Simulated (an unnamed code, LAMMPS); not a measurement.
**Relaxing glassy 57SiO2-36ZnO-7P2O5 (mol %) (128 atoms)**

Aim: bring glassy 57SiO2-36ZnO-7P2O5 (mol %) (128 atoms) to a nearby minimum of the energy and see what moves.

Main program and level: unnamed code; Kohn-Sham DFT, PBE, PAW (set soft_2), plane waves.

**1. The starting structure**

The cell holds 128 atoms: 25 Si, 16 Zn, 6 P and 81 O. Cell: a = 12.158 Å, b = 12.158 Å, c = 12.158 Å, α = 90.0°, β = 90.0°, γ = 90.0°. 128 atoms (25 Si, 16 Zn, 6 P, 81 O) placed at random at 2.93 g/cm³, melted at 4000 K for 10 ps at fixed volume with the Morse and Coulomb pair potential with partial charges (Pedone, Malavasi, Menziani, Cormack and Segre, J. Phys. Chem. B 110, 11780 (2006)). Quenched from 4000 K to 300 K at 25 K/ps and fixed volume, held 10 ps at zero pressure.

Limits known from the start: The quench rate of 25 K/ps is many orders above laboratory rates, so the cell is likely richer in defects and strain than a real sample. The starting topology of bonds comes from the classical model. The Brillouin zone is sampled at Γ only, in a cell whose shortest periodic width is 12 Å.

**2. How the cell was made**

A classical potential makes the cell, at a small fraction of what the same run would cost in DFT.

This step: classical MD, Morse and Coulomb pair potential with partial charges (Pedone, Malavasi, Menziani, Cormack and Segre, J. Phys. Chem. B 110, 11780 (2006)) (LAMMPS 22 Jul 2025 - Update 4).

Input file in.lmp:

```
# melt-quench of Si25Zn16P6O81
units metal
atom_style charge
boundary p p p
region box block 0 12.2356 0 12.2356 0 12.2356
create_box 4 box
mass 1 28.0850   # Si
mass 2 65.3800   # Zn
mass 3 30.9738   # P
mass 4 15.9990   # O
create_atoms 1 random 25 755354 NULL overlap 1.5 maxtry 2000
create_atoms 2 random 16 755361 NULL overlap 1.5 maxtry 2000
create_atoms 3 random 6 755368 NULL overlap 1.5 maxtry 2000
create_atoms 4 random 81 755375 NULL overlap 1.5 maxtry 2000
pair_style hybrid/overlay pedone 5.5 coul/long 8.0
pair_coeff * * coul/long
pair_coeff 1 4 pedone 0.340554 2.006700 2.100000 1   # Si-O
pair_coeff 2 4 pedone 0.001221 3.150679 2.851850 1   # Zn-O
pair_coeff 3 4 pedone 0.831326 2.585833 1.800790 1   # P-O
pair_coeff 4 4 pedone 0.042395 1.379316 3.618701 22   # O-O
set type 1 charge 2.4
set type 2 charge 1.2
set type 3 charge 3
set type 4 charge -1.2
kspace_style pppm 1.0e-4
neigh_modify delay 0 every 1 check yes
thermo_style custom step time temp pe press density
thermo_modify norm yes
timestep 0.002
thermo 100
min_style cg
minimize 1e-4 1e-4 200 2000
reset_timestep 0
velocity all create 4000 755355 mom yes dist gaussian
# [... 11 lines left out ...]
fix md all nvt temp 4000 300 0.2
run 74000 post no
unfix md
thermo 1666
fix md all npt temp 300 300 0.2 iso 0 0 2
run 5000 post no
unfix md
write_dump all custom glass.dump id type xs ys zs modify sort id
```

On the command line:

```bash
> lmp -in in.lmp -log none -nocite
```

Numbers of over 12 decimals in the logs are rounded to 6 here.

Output:

```text
LAMMPS (22 Jul 2025 - Update 4)
Created orthogonal box = (0 0 0) to (12.2356 12.2356 12.2356)
Created 25 atoms
Created 16 atoms
Created 6 atoms
Created 81 atoms
PPPM initialization ...
  G vector (1/distance) = 0.3921083
  grid = 15 15 15
  estimated relative force accuracy = 3.7090986e-05
   Step          Time           Temp          PotEng         Press         Density
         0   0              0             -3.7871387      542496.03      2.9280016
        89   0.178          0             -15.963022     -22314.742      2.9280016
Minimization stats:
  Stopping criterion = energy tolerance
[... 17 lines left out ...]
[... 1 line left out ...]
   Step          Time           Temp          PotEng         Press         Density
[... 12 lines left out ...]
   Step          Time           Temp          PotEng         Press         Density
[... 1 line left out ...]
     81634   163.268        302.54288     -16.161574     -7534.7549      2.9703552
     83300   166.6          323.89319     -16.160195      0.50656463     2.9860278
     84966   169.932        261.79383     -16.159296     -5140.1796      2.9706557
     85000   170            315.97162     -16.164537      719.09222      2.9842061
```

**3. Single point at the start**

A single point comes first, to see the forces before anything moves.

Input file input.yaml:

```yaml
crystal:
  lattice:
    - [12.1583, 0.0, 0.0]
    - [0.0, 12.1583, 0.0]
    - [0.0, 0.0, 12.1583]
  atoms:
    - { symbol: Si, position: [0.05321, 0.30556, 0.57047] }
    - { symbol: Si, position: [0.8131, 0.34019, 0.6571] }
    - { symbol: Si, position: [0.32725, 0.38502, 0.82801] }
    - { symbol: Si, position: [0.55172, 0.60796, 0.45252] }
    - { symbol: Si, position: [0.8147, 0.18978, 0.27447] }
    - { symbol: Si, position: [0.98756, 0.07517, 0.67566] }
    - { symbol: Si, position: [0.1777, 0.50652, 0.25222] }
    - { symbol: Si, position: [0.53021, 0.98367, 0.20962] }
    - { symbol: Si, position: [0.65577, 0.92721, 0.78278] }
    - { symbol: Si, position: [0.47763, 0.74134, 0.84975] }
    - { symbol: Si, position: [0.9594, 0.76321, 0.50462] }
    - { symbol: Si, position: [0.90254, 0.21665, 0.85572] }
    - { symbol: Si, position: [0.45227, 0.38387, 0.38247] }
    - { symbol: Si, position: [0.2783, 0.86454, 0.94619] }
    - { symbol: Si, position: [0.09755, 0.36425, 0.94277] }
    - { symbol: Si, position: [0.04934, 0.29693, 0.31052] }
    - { symbol: Si, position: [0.40913, 0.5797, 0.66066] }
    - { symbol: Si, position: [0.75196, 0.26987, 0.04373] }
    - { symbol: Si, position: [0.05401, 0.79692, 0.91392] }
    - { symbol: Si, position: [0.54729, 0.63458, 0.08143] }
    - { symbol: Si, position: [0.38753, 0.14867, 0.74359] }
    - { symbol: Si, position: [0.44337, 0.766, 0.29399] }
    - { symbol: Si, position: [0.35312, 0.04239, 0.49306] }
    - { symbol: Si, position: [0.85641, 0.77997, 0.74572] }
    - { symbol: Si, position: [0.65471, 0.24536, 0.47352] }
    - { symbol: Zn, position: [0.09922, 0.92753, 0.49979] }
    - { symbol: Zn, position: [0.79726, 0.53877, 0.1249] }
    - { symbol: Zn, position: [0.57564, 0.41917, 0.95486] }
    - { symbol: Zn, position: [0.76656, 0.93053, 0.28631] }
    - { symbol: Zn, position: [0.84445, 0.00483, 0.46275] }
    - { symbol: Zn, position: [0.74443, 0.79878, 0.13969] }
    - { symbol: Zn, position: [0.23283, 0.70563, 0.45343] }
    [... 90 atom lines left out ...]
    - { symbol: O, position: [0.1445, 0.27459, 0.02626] }
    - { symbol: O, position: [0.9362, 0.62352, 0.09861] }
    - { symbol: O, position: [0.30914, 0.62517, 0.57678] }
    - { symbol: O, position: [0.3398, 0.09325, 0.37467] }
    - { symbol: O, position: [0.36109, 0.14558, 0.58606] }
    - { symbol: O, position: [0.27835, 0.46591, 0.18859] }
kpoints:
  mp_grid: { grid: [1, 1, 1] }
hamiltonian:
  xc: pbe
scf:
  occupations: { method: fermi_dirac, width: 0.025 }
output:
  forces: true
```

On the command line:

```bash
> dft run input.yaml --threads 4 --pin off --max-ram 8192MiB --backend cpu --events-out ev --progress --plain --runs-dir out
```

Output:

```text
Engine: dft, aarch64-unknown-linux-gnu
Pseudopotentials: kind: paw
Pseudopotential: Si, paw, valence charge 4, recommended cutoff 420 eV (normal), Si.paw
Pseudopotential: Zn, paw, valence charge 12, recommended cutoff 420 eV (normal), Zn.paw
Pseudopotential: P, paw, valence charge 5, recommended cutoff 420 eV (normal), P.paw
Pseudopotential: O, paw, valence charge 6, recommended cutoff 420 eV (normal), O.paw
[... 5 lines on functional and potentials left out ...]
Crystal: 128 atoms, lattice volume = 1797.292 Å³
Basis set: ecut = 420 eV, 35033 PW (Γ), exchange–correlation on 180×180×180 points (8 copies of the dense FFT grid, shifted against one another)
Bands: 532, of which v1, the nominal top of the filled ones, is band 404 counted from 1 (403 counted from 0)
Symmetry: 1 space group operations
Space group: P1 (ITA 1), of the structure as read, at distance tolerance 1.2e-4 Å
k-points: 1
[... 9 lines on functional and potentials left out ...]
Initial density: superposition of atomic densities (neutral atoms: chi_scale 0, normalization atom), corrected by the library's trained network
Initial wavefunctions: pseudopotential atomic-orbital guess
Functional: x = pbe(κ = 0.804, μ = 0.219515), c = pbe(β = 0.066725)
SCF iter   1: F=—  HF=-119574.097308 eV  |F-HF|=—  |Δ(HF+E_count)|=         —  Δρ=3.10e-3  dr2=4.23e-1  ethr=1.77e-3  ⟨swp⟩=6.0  Hψ=2448  notcnv=0  defer=105
preconditioner: auto → Resta (q_TF=auto, 2.388 Å⁻¹)  ε∞=3.7  [insulator: Δε(μ)=1.806 eV  Ē_g=15.179 eV  σ=0.025 eV  W_gap=1.00  n_scr=436 (ndim 8)  ℏωp=24.9 eV  f_vac=0.201  D(μ)=0.00/eV (n_scr^D=0)  ε∞_Penn≈3.7]
SCF iter   2: F=—  HF=-119574.014612 eV  |F-HF|=—  |Δ(HF+E_count)|=   8.27e-2  Δρ=1.63e-3  dr2=1.23e-1  ethr=5.24e-5  ⟨swp⟩=3.0  Hψ=952  notcnv=0  defer=121
SCF iter   3: F=—  HF=-119573.987060 eV  |F-HF|=—  |Δ(HF+E_count)|=   2.76e-2  Δρ=9.42e-4  dr2=3.74e-2  ethr=1.53e-5  ⟨swp⟩=2.0  Hψ=742  notcnv=0  defer=57
automatic band count: iteration 3 solves 468 bands in place of 532: the levels show a gap, and the empty bands left out lie too high to hold charge; the band table lists the bands solved (type scf.n_extra_bands for more)
SCF iter   4: F=—  HF=-119573.976050 eV  |F-HF|=—  |Δ(HF+E_count)|=   1.10e-2  Δρ=3.78e-4  dr2=3.62e-3  ethr=4.63e-6  ⟨swp⟩=3.0  Hψ=884  notcnv=0  defer=57
SCF iter   5: F=—  HF=-119573.975627 eV  |F-HF|=—  |Δ(HF+E_count)|=   4.23e-4  Δρ=2.58e-4  dr2=1.06e-3  ethr=4.48e-7  ⟨swp⟩=3.0  Hψ=854  notcnv=0  defer=57
SCF iter   6: F=—  HF=-119573.975412 eV  |F-HF|=—  |Δ(HF+E_count)|=   2.15e-4  Δρ=7.06e-5  dr2=9.60e-5  ethr=1.31e-7  ⟨swp⟩=2.0  Hψ=816  notcnv=0  defer=57
SCF iter   7: F=—  HF=-119573.979901 eV  |F-HF|=—  |Δ(HF+E_count)|=   4.49e-3  Δρ=4.34e-5  dr2=3.08e-5  ethr=1.19e-8  ⟨swp⟩=3.0  Hψ=853  notcnv=0  defer=57
SCF iter   8: F=—  HF=-119573.979901 eV  |F-HF|=—  |Δ(HF+E_count)|=   4.29e-7  Δρ=1.45e-5  dr2=4.43e-6  ethr=3.81e-9  ⟨swp⟩=2.0  Hψ=809  notcnv=0  defer=57
SCF iter   9: F=—  HF=-119573.979903 eV  |F-HF|=—  |Δ(HF+E_count)|=   1.75e-6  Δρ=7.72e-6  dr2=9.67e-7  ethr=5.48e-10  ⟨swp⟩=3.0  Hψ=1007  notcnv=0  defer=57
SCF iter  10: F=—  HF=-119573.979903 eV  |F-HF|=—  |Δ(HF+E_count)|=   2.72e-9  Δρ=2.81e-6  dr2=1.49e-7  ethr=1.20e-10  ⟨swp⟩=2.0  Hψ=809  notcnv=0  defer=57
SCF iter  11: F=-119573.979903 eV  HF=-119573.979903 eV  |F-HF|=1.67e-8  |Δ(HF+E_count)|=   5.62e-8  Δρ=1.43e-6  dr2=3.21e-8  ethr=1.24e-11  ⟨swp⟩=5.0  Hψ=1546  notcnv=0
SCF 1 converged in 11 iterations: F = -119573.979903 eV  dr2 = 3.21e-8
  greatest PAW one-centre occupation: 0.992 electrons in one spin orbital (limit 2), on the Zn atom at site 28 (counted from 0), in its partial waves of l = 2
SCF converged after 11 iterations
Free energy (F): -119573.979903 eV
Harris-Foulkes:  -119573.979903 eV  (|F-HF|=1.67e-8)
Internal energy: -119573.979903 eV  (E = F + TS)
E sigma→0 (E₀):  -119573.979903 eV
Fermi energy:    4.986802 eV
--- Per-component energies (eV) ---
  E_band       = -3150.125159
  E_kinetic    = 18119.775676
  E_local      = -83858.417246  (includes V_loc(G=0)·N_el)
  E_nonlocal   = 14624.663472
  E_hartree    = 33793.444357
  E_xc         = -9943.102885
  E_vxc        = -10023.597839  (∫ρ·V_xc dr)
  E_paw        = -58457.650725  (= ΣΔE_a)
  E_vpaw       = -9599.635714  (= ΣTr[D̂ρ^β])
  E_aug_tail   = 0.200798  (compensation charges beyond the density's cutoff)
  E_ewald      = -33852.893349
  E_smearing   = -0.000000  (= −TS)
  E_closure    = 0.000000  (closes the sum)
  Σ components = -119573.979903   (vs F -119573.979903, Δ=0.00e0)
--- Forces (eV/Å), atoms counted from 1 ---
  atom   1  Si    -1.08759780    -3.25307164     2.88590341
  atom   2  Si     1.22968773     1.93019939     2.85407258
  atom   3  Si     0.62379674    -0.45222648    -1.44820616
  atom   4  Si     0.85181078     0.09561047    -2.36923599
  atom   5  Si    -1.14006536     2.20588524    -0.18144627
  atom   6  Si    -0.02176888     2.53021967    -0.24400401
  atom   7  Si    -2.54892433    -1.06345268    -2.40635787
  atom   8  Si     0.14896955     0.98864413    -1.84914309
  atom   9  Si    -0.61775750    -3.45791179    -3.14302890
  atom  10  Si     0.70627585     2.09155006     1.47662441
  atom  11  Si    -1.32679144     2.26240146    -0.03508630
  atom  12  Si     2.74610447     1.39620606    -1.79596285
  atom  13  Si     2.41049293     2.26002657    -0.45730187
  atom  14  Si    -0.26097785    -0.35771528     2.23401836
[...]
atom 127  O     -0.16371588     0.64705418     0.66610733
  atom 128  O      2.56301964    -1.19443322    -1.19741837
  max |Σ_I F_I| component: 5.69e-5 eV/Å
```

It took 31 s on 4 threads of Arm Neoverse V2, shared host; peak memory 2.7 GiB; 1.8 min of CPU time.

Reading the cycles: dr2 is the Hartree energy of the density residual (eV), the measure of convergence; HF is the Harris–Foulkes estimate of the energy, which meets the free energy F at convergence.

Numbers from this run:

```yaml
free_energy: -119573.9799 eV
free_energy_per_atom: -934.1717 eV/atom
scf_cycles: 11
r_m_s_force_component: 1.407 eV/Å
longest_force: 5.475 eV/Å
fermi_energy: 4.987 eV
```

The r.m.s. force component of 1.4 eV/Å sets the starting point.

Neighbours are counted within 2.16 Å (O-Si), 2.50 Å (O-Zn), 1.98 Å (O-P).

Length of the force by element and coordination:

```
element  coordination  atoms  mean length of the force (eV/Å)  spread  least   most
      O           all     81                             2.04    1.11  0.430   5.25
      O             1      1                             1.18       0   1.18   1.18
      O             2     53                             1.95    1.14  0.430   5.25
      O             3     26                             2.30    1.03  0.558   4.78
      O             4      1                             1.00       0   1.00   1.00
      P           all      6                             3.18    1.65  0.980   5.48
     Si           all     25                             2.86   0.800   1.45   4.71
     Zn           all     16                             1.17   0.517  0.488   1.98
     Zn             4     15                             1.19   0.525  0.488   1.98
     Zn             5      1                            0.788       0  0.788  0.788
```

(Continued in part 2 of 3.)

[Logs are printed without paths, hosts, clocks, repeated set-up lines and the standing remarks that a program may print on its own settings, such as how far it seeks lower states.]

[Hosts, paths, dates, database ids (printed as entryN), source tags and the programs' standing remarks are cut or masked in the printed files.]
